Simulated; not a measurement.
## Ni3Pt: which magnetic order is lowest: cost of one run

PBE; plane-wave spin-polarised DFT, collinear, PAW, self-consistent single point; PAW set soft_1. The cell holds 8 atoms.

The cell is doubled to 8 atoms to hold this order.

The input, input.yaml:

```yaml
crystal:
  lattice:
    - [3.62456679, 0.0, 0.0]
    - [0.0, 7.24913358, 0.0]
    - [0.0, 3.62456679, 3.62456679]
  atoms:
    - { symbol: Ni, position: [0.5, 0.75, 0.5], spin: 1.0 }
    - { symbol: Ni, position: [0.5, 0.25, 0.5], spin: -1.0 }
    - { symbol: Ni, position: [0.0, 0.0, 0.5], spin: 1.0 }
    - { symbol: Ni, position: [0.0, 0.5, 0.5], spin: -1.0 }
    - { symbol: Ni, position: [0.5, 0.25, 0.0], spin: 1.0 }
    - { symbol: Ni, position: [0.5, 0.75, 0.0], spin: -1.0 }
    - { symbol: Pt, position: [0.0, 0.0, 0.0] }
    - { symbol: Pt, position: [0.0, 0.5, 0.0] }
magnetization:
  spin_polarized: true
kpoints:
  mp_grid: { grid: [8, 4, 8] }
hamiltonian:
  xc: pbe
  pseudopotentials: { kind: paw, paw: { folder: soft_1 } }
scf:
  occupations: { method: fermi_dirac, width: 0.05 }
  lower_state_search: "off"
checkpoint:
  write: ground.run
  compress: false
  write_wavefunctions: false
  write_every: 100000
```

Run with:

```sh
$ dft run input.yaml --threads 4 --pin off --max-ram 8192MiB --backend cpu --events-out ev --progress --plain --runs-dir out
```

The cutoff in use is 420 eV. For reference, a run of the same kind (4 atoms, 35 k-points, 45 bands, 925 plane waves and two spins; 15 SCF cycles) took 5.6 s and 0.4 GiB on the same hardware.

**Question.** How long does this run take on 4 threads of Arm Neoverse N1, shared host, and how much memory does it need?

A cutoff of 420 eV is a sphere of radius 10.5 Å⁻¹, so a cell of 95 Å³ holds about V·G³/6π² = 1,861 plane waves. Symmetry cuts the 8×4×8 mesh from 256 to 65 points. The run has 65 k-points, 90 bands, 1,877 plane waves and two spins. Taking the work of a cycle as k-points × spins × bands × plane waves, that is 7.5 times the reference, or 43 s at the reference's 15 cycles. The run needed 29 SCF cycles, which makes it about 82 s. One copy of the wavefunctions takes 0.33 GiB at 16 bytes a coefficient, against 0.043 GiB in the reference; grids, projectors and work arrays come on top. Measured: about 80 s, with a peak of 0.87 GiB. The estimate holds within 25 %.

[Logs and program files are shortened in this print: banners, set-up blocks, solver, clock and traceback lines can be left out without a mark of their own.]

[Logs are printed without paths, hosts, clocks, repeated set-up lines and the standing remarks that a program may print on its own settings, such as how far it seeks lower states.]

[Hosts, paths, dates, database ids (printed as entryN), source tags and the programs' standing remarks are cut or masked in the printed files.]

[Where a cell is said to come from a database of computed structures, the database is the Materials Project.]
